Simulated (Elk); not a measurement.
# CrPdO2: which magnetic order is lowest, part 2 of 2

Wanted: the moments of CrPdO2 and the energy of each order that was tried.

Elk 11.2.3 (patched build); PBE with U = 3.50 eV on Cr d; all-electron APW+lo, Dirac cores, scalar-relativistic bands.

So far. Step 2 (Run 1 (ferro +)): After 28 cycles the largest moment stands at 2.82 μB.

### Step 3. Start 2: antiferro q=(0,1/2,1/2) +-

Reversing part of the moments tests the sign of the couplings between them.

This order needs a doubled cell of 8 atoms. Its mesh is chosen so that both cells sample the same points.

elk.in reads:

```
tasks
  0

xctype
  20

rgkmax
  7.0

nempty
  8

swidth
  0.000735

reducebf
  0.6

epsengy
  1e-05

maxscl
  100

lmaxi
  3

spinpol
  .true.

sppath
  './'

avec
  2.78178322832 1.60606329560 11.37501297425
  -5.56356645664 3.21212659120 22.75002594850
  -2.78178322832 -1.60606329579 22.75002594850

atoms
  3
  'Cr.in'
  2
  0.5000000000 0.0000000000 0.5000000000   0.000000 0.000000 -0.300000
  0.5000000000 0.5000000000 0.5000000000   0.000000 0.000000 0.300000
  'Pd.in'
  2
  0.0000000000 0.0000000000 0.0000000000   0.000000 0.000000 0.000000
  0.0000000000 0.5000000000 0.0000000000   0.000000 0.000000 0.000000
  'O.in'
  4
  0.8886740900 0.0000000000 0.8886740900   0.000000 0.000000 0.000000
  0.8886740900 0.5000000000 0.8886740900   0.000000 0.000000 0.000000
  0.1113259100 0.0000000000 0.1113259100   0.000000 0.000000 0.000000
  0.1113259100 0.5000000000 0.1113259100   0.000000 0.000000 0.000000

ngridk
  10 5 10

dft+u
  1 1
  1 2 0.128623 0.000000
```

The run is started by

```console
$ OMP_NUM_THREADS=8 elk
```

Numbers of over 12 decimals in the logs are rounded to 6 here.

The program printed:

```text
Warning(init1): few empty states an atom for a second variation :    8.000000000
 they are its basis, with spin, DFT+U, afieldc (12 by default), in Hartree-Fock and RDMFT; 30 and more for pressures
Warning(gndstate): forces or DFT+U at lmaxo under 8 : 6
  [figures from our tests cut]: type lmaxo 8 and lmaxapw 10

--- INFO.OUT ---
┌─────────────────────────┐
│ Elk code version 11.2.3 │
└─────────────────────────┘

All units are atomic (Hartree, Bohr, etc.)

┌─────────────────────────────────────────────────┐
│ Ground-state run starting from atomic densities │
└─────────────────────────────────────────────────┘

Lattice vectors :
   2.781783228       1.606063296       11.37501297
  -5.563566457       3.212126591       22.75002595
  -2.781783228      -1.606063296       22.75002595

Species : 1 (Cr)
 parameters loaded from : Cr.in
 name : chromium
 nuclear charge    :   -24.00000000
 electronic charge :    24.00000000
 atomic mass :    94783.09202
 muffin-tin radius :    2.242876965
 number of radial points in muffin-tin :    993
 inner part over the whole radius :   0.9901490982E-02
 number on inner part of muffin-tin    :    698
 approximate nuclear radius :   0.6987106690E-04
 number of mesh points to nuclear radius :    330
 atomic positions (lattice), magnetic fields (Cartesian) :
  1 :   0.00000000  0.00000000  0.00000000    0.00000000  0.00000000 -0.30000000
  2 :   0.00000000  0.50000000  0.00000000    0.00000000  0.00000000  0.30000000

Species : 2 (Pd)
 parameters loaded from : Pd.in
 name : palladium
 nuclear charge    :   -46.00000000
 electronic charge :    46.00000000
 atomic mass :    193991.7927
 muffin-tin radius :    2.215318780
 number of radial points in muffin-tin :    993
 inner part over the whole radius :   0.9928259364E-02
 number on inner part of muffin-tin    :    704
 approximate nuclear radius :   0.8586907259E-04
 number of mesh points to nuclear radius :    357
 atomic positions (lattice), magnetic fields (Cartesian) :
  1 :   0.50000000  0.00000000  0.50000000    0.00000000  0.00000000  0.00000000
  2 :   0.50000000  0.50000000  0.50000000    0.00000000  0.00000000  0.00000000

Species : 3 (O)
 parameters loaded from : O.in
 name : oxygen
 nuclear charge    :   -8.000000000
 electronic charge :    8.000000000
 atomic mass :    29165.12205
 muffin-tin radius :    1.433275229
 number of radial points in muffin-tin :    593
 inner part over the whole radius :   0.9934608249E-02
 number on inner part of muffin-tin    :    405
 approximate nuclear radius :   0.5115538663E-04
 number of mesh points to nuclear radius :    176
 atomic positions (lattice), magnetic fields (Cartesian) :
  1 :   0.38867409  0.00000000  0.38867409    0.00000000  0.00000000  0.00000000
  2 :   0.38867409  0.50000000  0.38867409    0.00000000  0.00000000  0.00000000
  3 :  -0.38867409  0.00000000 -0.38867409    0.00000000  0.00000000  0.00000000
  4 :  -0.38867409  0.50000000 -0.38867409    0.00000000  0.00000000  0.00000000

Total number of atoms per unit cell :    8
Total muffin-tin volume :    234.9363268
 ratio of muffin-tin to unit cell volume :   0.3852397445

Spin treatment :
 spin-polarised
 global magnetic field (Cartesian) :    0.000000000       0.000000000       0.000000000
 collinear magnetisation in z-direction

Number of Bravais lattice symmetries :    4
Number of crystal symmetries         :    8
Crystal has inversion symmetry
Real symmetric eigensolver will be used

k-point grid :     10     5    10
k-point offset :    0.000000000       0.000000000       0.000000000
k-point set is reduced with full crystal symmetry group
Total number of k-points :      156

Muffin-tin radius times maximum |G+k| :    7.000000000
 using average radius
Maximum |G+k| for APW functions       :    3.822658045
Maximum (1/2)|G+k|²                   :    7.306357266
Maximum |G| for potential and density :    12.00000000
Constant for pseudocharge density :    7
 order of it for each species :   14  14  14
 order of it for pair densities of each species (exact exchange by exxq0 0: 14) :   14  14   4
Radial integration step length :    1

G-vector grid sizes :     48    96    90
Number of G-vectors :    17759

Maximum angular momentum used for
 APW functions            :    8
 outer part of muffin-tin :    6
 inner part of muffin-tin :    3

Number of empty states         :     64
Total number of valence states :    218
Total number of core states    :     84

Third-order local-orbitals added for an l without core states : T
Total number of local-orbitals :    114

Exchange-correlation functional :     20     0     0
 Perdew-Burke-Ernzerhof, Phys. Rev. Lett. 77, 3865 (1996)
 gradient requirement :    1
 generalised gradient approximation (GGA)

DFT+U calculation
 fully localised limit (FLL)
 see Phys. Rev. B 52, R5467 (1995)
 species : 1 (Cr), l = 2, U =   0.12862300, J =   0.00000000

Smearing type :    3
 Fermi-Dirac
Smearing width :   0.7350000000E-03
Effective electronic temperature (K) :    232.0946432

Mixing type :    3
 Broyden mixing, J. Phys. A: Math. Gen. 17, L317 (1984)

Kohn-Sham potential initialised from atomic data

┌──────────────────────────────┐
│ Self-consistent loop started │
└──────────────────────────────┘

┌─────────────────┐
│ Loop number : 1 │
└─────────────────┘

Energies :
 Fermi                       :     0.253008
 sum of occupied eigenvalues :     -7414.5987561372
 electron kinetic            :      12936.813358846
 core electron kinetic       :      12356.452476470
 Coulomb                     :     -25015.357314732
 Coulomb potential           :     -19876.417385383
 nuclear-nuclear             :     -1573.9390703282
 electron-nuclear            :     -27046.180797552
 Hartree                     :      3604.7625531477
 Madelung                    :     -15077.148622041
 xc potential                :     -474.81100608599
 xc effective B-field        :    -0.194592
 external B-field            :      0.000000
 exchange                    :     -410.38381007111
 correlation                 :     -8.129255
 DFT+U                       :     0.287257
 electron entropic           :    -0.40676019089116E-03
 total energy                :     -12496.770170446
 (external B-field energy excluded from total)

Density of states at Fermi energy :    229.5711946
 (states/Hartree/unit cell)

Estimated indirect band gap :   0.3058441141E-03
 from k-point 102 to k-point 99
Estimated direct band gap   :   0.3583912326E-02
 at k-point 73

Charges :
 core                        :    84.00000000
 valence                     :    88.00000000
 interstitial                :    13.57446486
 muffin-tins (core leakage)
  species : 1 (Cr)
   atom 1                    :    22.30800633     ( -0.2194973003E-06)
   atom 2                    :    22.30800633     ( -0.2194973003E-06)
  species : 2 (Pd)
   atom 1                    :    42.33703718     ( -0.4907169568E-06)
   atom 2                    :    42.33703718     ( -0.4907169568E-06)
  species : 3 (O)
   atom 1                    :    7.283862033     (  0.5629685214E-06)
   atom 2                    :    7.283862033     (  0.5629685214E-06)
   atom 3                    :    7.283862033     (  0.5629685214E-06)
   atom 4                    :    7.283862033     (  0.5629685214E-06)
 total in muffin-tins        :    158.4255351
 total calculated charge     :    171.9901729
 total charge                :    172.0000000
 error                       :   0.9827141353E-02

Moments :
 interstitial                :  -0.2944116199E-16
 muffin-tins
  species : 1 (Cr)
   atom 1                    :    2.085047652
   atom 2                    :   -2.085047652
  species : 2 (Pd)
   atom 1                    :   0.3842856910E-01
   atom 2                    :  -0.3842856910E-01
  species : 3 (O)
   atom 1                    :   0.3029050528E-04
   atom 2                    :  -0.3029050528E-04
   atom 3                    :   0.3029050528E-04
   atom 4                    :  -0.3029050528E-04
 total in muffin-tins        :   0.1388456407E-16
 total moment                :  -0.1555659792E-16

[... earlier loops left out ...]

┌──────────────────┐
│ Loop number : 28 │
└──────────────────┘

Energies :
 Fermi                       :     0.290315
 sum of occupied eigenvalues :     -7405.4391567431
 electron kinetic            :      12967.501709302
 core electron kinetic       :      12354.661124088
 Coulomb                     :     -25044.362909035
 Coulomb potential           :     -19825.965872548
 nuclear-nuclear             :     -1573.9390703282
 electron-nuclear            :     -27155.379598032
 Hartree                     :      3684.9557593252
 Madelung                    :     -15131.379972761
 xc potential                :     -546.60523736433
 xc effective B-field        :    -0.369756
 external B-field            :      0.000000
 exchange                    :     -412.15007616833
 correlation                 :     -8.160427
 DFT+U                       :     0.350998
 electron entropic           :    -0.21013184371456E-03
 total energy                :     -12496.820915308
 (external B-field energy excluded from total)

Density of states at Fermi energy :    125.7271097
 (states/Hartree/unit cell)

Estimated indirect band gap :   0.1175088125E-03
 from k-point 66 to k-point 116
Estimated direct band gap   :   0.1308469703E-02
 at k-point 150

Charges :
 core                        :    84.00000000
 valence                     :    88.00000000
 interstitial                :    12.51524539
 muffin-tins (core leakage)
  species : 1 (Cr)
   atom 1                    :    22.49298334     ( -0.2195051731E-06)
   atom 2                    :    22.49298334     ( -0.2195051731E-06)
  species : 2 (Pd)
   atom 1                    :    43.95443210     ( -0.4991691611E-06)
   atom 2                    :    43.95443210     ( -0.4991691611E-06)
  species : 3 (O)
   atom 1                    :    6.647480934     (  0.5837724479E-06)
   atom 2                    :    6.647480934     (  0.5837724479E-06)
   atom 3                    :    6.647480934     (  0.5837724479E-06)
   atom 4                    :    6.647480934     (  0.5837724479E-06)
 total in muffin-tins        :    159.4847546
 total calculated charge     :    171.9916700
 total charge                :    172.0000000
 error                       :   0.8329986424E-02

Moments :
 interstitial                :   0.9302219293E-16
 muffin-tins
  species : 1 (Cr)
   atom 1                    :    2.781761516
   atom 2                    :   -2.781761516
  species : 2 (Pd)
   atom 1                    :  -0.1103857645E-01
   atom 2                    :   0.1103857645E-01
  species : 3 (O)
   atom 1                    :   0.3611323185E-02
   atom 2                    :  -0.3611323185E-02
   atom 3                    :   0.3611323185E-02
   atom 4                    :  -0.3611323185E-02
 total in muffin-tins        :   0.4432218481E-15
 total moment                :   0.5362440410E-15

┌──────────────────────────────┐
│ Self-consistent loop stopped │
└──────────────────────────────┘

Warning : forces or DFT+U at lmaxo under 8 : 6

Wrote STATE.OUT
```

Elapsed: 41 min, on 8 threads of Arm Neoverse V1, shared host; peak memory 1.4 GiB; 4.7 h of CPU time.

Spin moment in the muffin-tin sphere by atom:

```tsv
atom	spin moment in the muffin-tin sphere (μB)
Cr1	2.78
Cr2	-2.78
Pd3	-0.01
Pd4	0.01
O5	0.00
O6	0.00
O7	0.00
O8	0.00
```

This step gave:

```
density of states at the Fermi level : 4.620 states/eV/cell
moment between the spheres           : 0 μB
magnetization                        : 0 μB
final state                          : antiferromagnetic
```

It lies 6.94 meV a seeded atom under the first start, and its largest moment is 2.78 μB against 2.82 μB.

### Step 4. Start 3: no spin polarisation

This run holds no moments, which gives a state to set the others against.

elk.in reads:

```
tasks
  0

xctype
  20

rgkmax
  7.0

nempty
  8

swidth
  0.000735

epsengy
  1e-05

maxscl
  100

lmaxi
  3

sppath
  './'

avec
  2.78178322832 1.60606329560 11.37501297425
  -2.78178322832 1.60606329560 11.37501297425
  0.00000000000 -3.21212659139 11.37501297425

atoms
  3
  'Cr.in'
  1
  0.5000000000 0.5000000000 0.5000000000   0.000000 0.000000 0.000000
  'Pd.in'
  1
  0.0000000000 0.0000000000 0.0000000000   0.000000 0.000000 0.000000
  'O.in'
  2
  0.8886740900 0.8886740900 0.8886740900   0.000000 0.000000 0.000000
  0.1113259100 0.1113259100 0.1113259100   0.000000 0.000000 0.000000

ngridk
  10 10 10

dft+u
  1 1
  1 2 0.128623 0.000000
```

The run is started by

```console
$ OMP_NUM_THREADS=8 elk
```

The program printed:

```text
Warning(init1): few empty states an atom for a second variation :    8.000000000
 they are its basis, with spin, DFT+U, afieldc (12 by default), in Hartree-Fock and RDMFT; 30 and more for pressures
Warning(gndstate): forces or DFT+U at lmaxo under 8 : 6
  [figures from our tests cut]: type lmaxo 8 and lmaxapw 10

--- INFO.OUT ---
┌─────────────────────────┐
│ Elk code version 11.2.3 │
└─────────────────────────┘

All units are atomic (Hartree, Bohr, etc.)

┌─────────────────────────────────────────────────┐
[...]
species : 2 (Pd)
   atom 1                    :    43.98231344     ( -0.4986217945E-06)
  species : 3 (O)
   atom 1                    :    6.624482416     (  0.5815711470E-06)
   atom 2                    :    6.624482416     (  0.5815711470E-06)
 total in muffin-tins        :    79.72079536
 total calculated charge     :    85.99596974
 total charge                :    86.00000000
 error                       :   0.4030262327E-02

┌──────────────────────────────┐
│ Self-consistent loop stopped │
└──────────────────────────────┘

Warning : forces or DFT+U at lmaxo under 8 : 6

Wrote STATE.OUT

[key lines of the parts left out:]
total energy                :     -6248.3013985774
```

Run time: 4.4 min. Hardware: 8 threads; peak memory 0.43 GiB; 33 min of CPU time.

Read from the output:

```yaml
density_of_states_at_the_fermi_level: 5.163 states/eV/cell
final_state: non-magnetic (no spin polarisation)
```

It lies 2961 meV a seeded atom over the first start.

### Step 5. The states side by side

These are free energies at a smearing of 0.02 eV, so its entropy term is in the differences. They are divided by the number of seeded atoms, so that cells of unlike size compare. Wavevectors q in the names are fractions of the reciprocal vectors of the first run's cell.

Orders:

```tsv
start	final state	typed order kept	energy over the lowest (meV a seeded atom)	largest sphere moment (μB)	net moment (μB a primitive cell)	DOS at the Fermi level (states/eV a primitive cell)	mesh matched	CPU time (s)
ferro +	ferromagnetic	yes	6.942	2.821	2.834	1.403	yes	2486
antiferro q=(0,1/2,1/2) +-	antiferromagnetic	yes	0	2.782	0	2.31	yes	16977
no spin polarisation	non-magnetic	-	2968	0	0	5.163	yes	1963
```

### Step 6. Summary of results

```yaml
lowest_state_found: antiferromagnetic (typed antiferro q=(0,1/2,1/2) +-)
largest_site_moment: 2.78 μB
next_state: ferromagnetic, 6.94 meV a seeded atom higher
run_without_spin_seeds_over_the_lowest: 2968 meV a seeded atom
```

**Reading.** The lowest state found is antiferromagnetic, reached from the start antiferro q=(0,1/2,1/2) +-, with moments up to 2.78 μB. The next state costs 6.9 meV a seeded atom. Under a U a spinless open shell is left with part-filled orbitals, which the U penalises, so its energy is no clean measure of what the moments gain. This is the lowest of 3 finished starts, no proof of the ground state. Computed site moments are spin alone, inside the muffin-tin sphere; measured ones also hold the orbital part and what lies outside the sphere, and fluctuations can lower them. With a GGA and lmaxo under 10 this build's totals carry angular errors that reach some ten meV an atom in oxides, so smaller differences are in doubt.

Comparison with the measured values:

```
        quantity  measured  PBE with U = 3.50 eV on Cr d
moment (Cr) (μB)       2.2                2.78 (+26.4 %)
```

Measured values from arxiv:1403.2804 (2014).

**Verdict.** The moment is off by +26.4 %. No cell relaxation is part of this session.

[Logs and program files are shortened in this print: banners, set-up blocks, solver, clock and traceback lines can be left out without a mark of their own.]

[Logs are printed without paths, hosts, clocks, repeated set-up lines and the standing remarks that a program may print on its own settings, such as how far it seeks lower states.]

[Hosts, paths, dates, database ids (printed as entryN), source tags and the programs' standing remarks are cut or masked in the printed files.]

[Where a cell is said to come from a database of computed structures, the database is the Materials Project.]
